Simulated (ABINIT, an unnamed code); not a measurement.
# How the form of the self-energy moves the gap of MgS (F-43m), part 2 of 2

Wanted: the gap of MgS (F-43m) under several approximations, with cost.

ABINIT 10.8.3.22 (patched build); LDA and many-body steps on it, plane waves. Known limits of the many-body steps: not at the basis limit; coarse k mesh.

So far. Step 6 (G0W0, Hybertsen-Louie plasmon pole): Against G0W0 in ABINIT (4×4×4 mesh, 38 bands, screening to 114.3 eV, Godby-Needs plasmon pole), the gap moves by +0.157 eV. Step 7 (One-shot COHSEX): Against G0W0 in ABINIT (4×4×4 mesh, 38 bands, screening to 114.3 eV, Godby-Needs plasmon pole), the gap moves by +1.203 eV.

## Step 8: One-shot Hartree-Fock

This step: one-shot Hartree-Fock on LDA, plane waves, norm-conserving pseudopotentials.

The input, run.abi:

```
acell 3*1.0 Angstrom
rprim 
  -0.000000000000 2.833120046800 2.833120046800
  2.833120046800 -0.000000000000 2.833120046800
  2.833120046800 2.833120046800 -0.000000000000
ntypat 2
znucl 12 16
natom 2
typat 1 2
xred 
  0.000000000000 0.000000000000 0.000000000000
  0.750000000000 0.750000000000 0.750000000000
pp_dirpath "pseudos"
pseudos "Mg.upf, S.upf"
ecut 38
ngkpt 4 4 4
nshiftk 1
shiftk 0 0 0
kptopt 1
chksymbreak 0
istwfk *1
occopt 1
irdwfk 1
optdriver 4
nband 12
gwcalctyp 5
ecutsigx 38
symsigma 1
nkptgw 1
kptgw 
  0.0000000000 0.0000000000 0.0000000000
bdgw 
  6 12
ixc_sigma 40
fftgw 31
indata_prefix "in"
outdata_prefix "out"
tmpdata_prefix "tmp"
```

Command:

```console
> abinit run.abi > log
```

Numbers of over 12 decimals in the logs are rounded to 6 here.

Output:

```text
.Version 10.8.3.22 of ABINIT. v10.8.2 released Aug 2026.

 Symmetries : space group F-4 3 m (#216); Bravais cF (face-center cubic)
[... echo of the input left out ...]
== DATASET  1 ==================================================================
-   mpi_nproc: 1, omp_nthreads: -1 (-1 if OMP is not activated)

--- !DatasetInfo
iteration_state: {dtset: 1, }
dimensions: {natom: 2, nkpt: 8, mband: 12, nsppol: 1, nspinor: 1, nspden: 1, mpw: 3479, }
cutoff_energies: {ecut:  38.0, pawecutdg:  -1.0, }
[...]
10   9.041 -10.175  -4.841   0.000   1.000   0.000  -4.841   5.333  14.375
       11   9.041 -10.175  -4.841   0.000   1.000   0.000  -4.841   5.333  14.375
       12   9.041 -10.175  -4.841   0.000   1.000   0.000  -4.841   5.333  14.375

== END DATASET(S) ==============================================================
================================================================================

 -outvars: echo values of variables after computation  --------
           etotal      0.0000000000E+00
            nband          12
             nkpt           8
          spgroup         216
 [... the other variables as echoed above ...]

 Calculation completed.
```

This step gave:

| Item | Value |
| --- | --- |
| quasiparticle gap on the points computed | 10.81 eV |
| starting gap on the mesh | 3.165 eV |
| k of the valence top | 0, 0, 0 |
| k of the conduction bottom | 0, 0, 0 |
| least direct quasiparticle gap on the computed points | 10.81 eV |

Against G0W0 in ABINIT (4×4×4 mesh, 38 bands, screening to 114.3 eV, Godby-Needs plasmon pole), the gap moves by +5.880 eV.

## Step 9: Screening, 4×4×4 mesh, 38 bands, screening to 114.3 eV

This step: RPA screening on LDA, plane waves, norm-conserving pseudopotentials.

Edit run.abi of step 8 so:

```diff
@@ -23,14 +23,14 @@
 irdwfk 1
-optdriver 4
-nband 12
-gwcalctyp 5
-ecutsigx 38
-symsigma 1
-nkptgw 1
-kptgw 
-  0.0000000000 0.0000000000 0.0000000000
-bdgw 
-  6 12
-ixc_sigma 40
-fftgw 31
+optdriver 3
+nband 38
+ecuteps 4.2
+inclvkb 2
+awtr 1
+symchi 1
+gwcalctyp 2
+nfreqre 16
+freqremax 40 eV
+nfreqim 8
+spmeth 1
+nomegasf 120
 indata_prefix "in"
```

Command:

```console
> abinit run.abi > log
```

Output:

```text
.Version 10.8.3.22 of ABINIT. v10.8.2 released Aug 2026.

 Symmetries : space group F-4 3 m (#216); Bravais cF (face-center cubic)
[... echo of the input left out ...]
== DATASET  1 ==================================================================
-   mpi_nproc: 1, omp_nthreads: -1 (-1 if OMP is not activated)

--- !DatasetInfo
iteration_state: {dtset: 1, }
dimensions: {natom: 2, nkpt: 8, mband: 38, nsppol: 1, nspinor: 1, nspden: 1, mpw: 3479, }
cutoff_energies: {ecut:  38.0, pawecutdg:  -1.0, }
electrons: {nelect:   1.60000000E+01, charge:   0.00000000E+00, occopt:   1.00000000E+00, tsmear:   1.00000000E-02, }

 SCREENING: Calculation of the susceptibility and dielectric matrices

 Based on a program developped by R.W. Godby, V. Olevano, G. Onida, and L. Reining.
 Incorporated in ABINIT by V. Olevano, G.-M. Rignanese, and M. Torrent.
.Using double precision arithmetic ; gwpc =  8

[... cell and pseudopotentials left out ...]
--------------------------------------------------------------------------------

 ==== K-mesh for the wavefunctions ====
 Number of points in the irreducible wedge :     8
[... list of points left out ...]
 Together with 24 symmetry operations and time-reversal symmetry
 yields    64 points in the full Brillouin Zone.

 ==== Q-mesh for the screening function ====
 Number of points in the irreducible wedge :     8
[... list of points left out ...]
 Together with 24 symmetry operations and time-reversal symmetry
 yields    64 points in the full Brillouin Zone.

 setmesh: FFT mesh size selected  =    27x   27x   27
          total number of points  =        19683

 vcoul_init : cutoff-mode = AUXILIARY_FUNCTION
 q-points for optical limit:   1
     1)      0.000010    0.000020    0.000030

- screening: taking advantage of time-reversal symmetry
- Maximum band index for partially occupied states nbvw = 8
- Remaining bands to be divided among processors   nbcw = 30
- Number of bands treated by each node ~30

 Number of electrons calculated from density =   16.0000; Expected =   16.0000
 average of density, n =  0.052131
 r_s =    1.6606
 omega_plasma =   22.0244 [eV]

 calculating chi0 at frequencies [eV] :
  1    0.000000E+00    0.000000E+00
  2    2.666667E+00    0.000000E+00
  3    5.333333E+00    0.000000E+00
[...]
23    0.000000E+00    5.609241E+01
 24    0.000000E+00    7.897872E+01

--------------------------------------------------------------------------------
  q-point number  1        q = ( 0.000000, 0.000000, 0.000000) [r.l.u.]
--------------------------------------------------------------------------------
[... chi0 elements left out ...]
  [... further frequencies ...]

 No. of calculated frequencies >  15, stop printing
 For q-point:  0.000010 0.000020 0.000030
  dielectric constant =   4.3951
  dielectric constant without local fields =   5.1820

  Average fulfillment of the sum rule on Im[epsilon] for q-point    1 :     37.93  [%]
[... wings left out ...]
  q-point number  2        q = ( 0.250000, 0.000000, 0.000000) [r.l.u.]
--------------------------------------------------------------------------------
[... chi0 elements left out ...]
  [... further frequencies ...]

 No. of calculated frequencies >  15, stop printing
  Average fulfillment of the sum rule on Im[epsilon] for q-point    2 :     49.92  [%]

 [... 6 further q-points ...]
```

Numbers from this step:

| Item | Value |
| --- | --- |
| ε∞ with local fields, on this mesh, along the program's q direction | 4.395 |
| the same without local fields | 5.182 |
| plasma frequency | 22.02 eV |
| plane waves in the screening matrix | 137 |

## Step 10: G0W0, contour deformation

This step: G0W0 on LDA, plane waves, norm-conserving pseudopotentials.

Edit run.abi of step 9 so:

```diff
@@ -23,14 +23,14 @@
 irdwfk 1
-optdriver 3
+optdriver 4
 nband 38
+gwcalctyp 2
+ecutsigx 38
+symsigma 1
+nkptgw 1
+kptgw 
+  0.0000000000 0.0000000000 0.0000000000
+bdgw 
+  6 12
 ecuteps 4.2
-inclvkb 2
-awtr 1
-symchi 1
-gwcalctyp 2
-nfreqre 16
-freqremax 40 eV
-nfreqim 8
-spmeth 1
-nomegasf 120
+irdscr 1
 indata_prefix "in"
```

Command:

```console
> abinit run.abi > log
```

Output:

```text
.Version 10.8.3.22 of ABINIT. v10.8.2 released Aug 2026.

 Symmetries : space group F-4 3 m (#216); Bravais cF (face-center cubic)
[... echo of the input left out ...]
== DATASET  1 ==================================================================
-   mpi_nproc: 1, omp_nthreads: -1 (-1 if OMP is not activated)

--- !DatasetInfo
iteration_state: {dtset: 1, }
dimensions: {natom: 2, nkpt: 8, mband: 38, nsppol: 1, nspinor: 1, nspden: 1, mpw: 3479, }
cutoff_energies: {ecut:  38.0, pawecutdg:  -1.0, }
[...]
7   1.305 -12.870 -16.221   2.259   0.761  -0.314 -13.701  -0.831   0.474
[...]
12   9.041 -10.175  -4.841  -3.549   0.788  -0.269  -8.769   1.406  10.447
       12   0.000   0.000   0.000  -0.001   0.000   0.000  -0.001  -0.001  -0.001

== END DATASET(S) ==============================================================
================================================================================

 -outvars: echo values of variables after computation  --------
           etotal      0.0000000000E+00
            nband          38
             nkpt           8
          spgroup         216
 [... the other variables as echoed above ...]

 Calculation completed.
```

This step gave:

* G0W0 gap on the points computed: 4.904 eV
* starting gap on the mesh: 3.165 eV
* k of the valence top: 0, 0, 0
* k of the conduction bottom: 0, 0, 0
* least direct G0W0 gap on the computed points: 4.904 eV

Against G0W0 in ABINIT (4×4×4 mesh, 38 bands, screening to 114.3 eV, Godby-Needs plasmon pole), the gap moves by −0.022 eV.

## Step 11: Side by side

| run | mesh | bands | screening cutoff (eV) | DFT gap (eV) | gap on the mesh (eV) | direct (eV) | ε∞ used |
| --- | --- | --- | --- | --- | --- | --- | --- |
| G0W0, Godby-Needs plasmon pole | 4×4×4 | 38 | 114.3 | 3.165 | 4.926 | 4.926 | 4.37 |
| G0W0, Engel-Farid plasmon pole | 4×4×4 | 38 | 114.3 | 3.165 | 4.970 | 4.970 | 4.37 |
| G0W0, Hybertsen-Louie plasmon pole | 4×4×4 | 38 | 114.3 | 3.165 | 5.083 | 5.083 | 4.37 |
| one-shot COHSEX | 4×4×4 | 38 | 114.3 | 3.165 | 6.129 | 6.129 | 4.37 |
| one-shot Hartree-Fock | 4×4×4 | - | - | 3.165 | 10.806 | 10.806 | - |
| G0W0, contour deformation | 4×4×4 | 38 | 114.3 | 3.165 | 4.904 | 4.904 | 4.40 |

## Step 12: Results

- G0W0, Godby-Needs plasmon pole: 4.926 eV
- G0W0, Engel-Farid plasmon pole: 4.970 eV
- G0W0, Hybertsen-Louie plasmon pole: 5.083 eV
- one-shot COHSEX: 6.129 eV
- one-shot Hartree-Fock: 10.806 eV
- G0W0, contour deformation: 4.904 eV
- known limits: not at the basis limit; coarse k mesh

In words: G0W0, Engel-Farid plasmon pole: +0.044 eV against G0W0, Godby-Needs plasmon pole. G0W0, Hybertsen-Louie plasmon pole: +0.157 eV against G0W0, Godby-Needs plasmon pole. One-shot COHSEX: +1.203 eV against G0W0, Godby-Needs plasmon pole. One-shot Hartree-Fock: +5.880 eV against G0W0, Godby-Needs plasmon pole. G0W0, contour deformation: −0.022 eV against G0W0, Godby-Needs plasmon pole. Bare exchange alone opens the gap to 10.81 eV; against G0W0, correlation takes back 5.88 eV. Static COHSEX lies above G0W0: it lacks the factor Z and overstates the Coulomb hole of the filled states. Bands and cutoff are finite, so the gap is not at the basis limit. The miss can reach some tenths of an eV and take either sign; the mesh is an error of its own. In the G0W0 runs levels were corrected at 1 k point alone, so a gap called «on the mesh» is the least over those, and an edge elsewhere would be missed. The 4×4×4 mesh is coarse for this cell, which bears on the long-range parts of exchange and screening.

[Paths, hosts, dates, memory and timing lines, banners, echoed tables and standing remarks are left out of the program output.]

[Logs are printed without paths, hosts, clocks, repeated set-up lines and the standing remarks that a program may print on its own settings, such as how far it seeks lower states.]

[Runs of the session that timed out or met a known fault of the program may be left out.]

[Hosts, paths, dates, database ids (printed as entryN), source tags and the programs' standing remarks are cut or masked in the printed files.]

[G0W0 gaps are taken among the corrected bands and points alone; a level outside them can change the order at an edge.]

[Where the unnamed code stands beside ABINIT at settings called matched, ABINIT's density can come from a denser mesh and the files from another edition; pairs whose starting gaps differed by over 0.03 eV were left out, so agreement reads better than it is.]
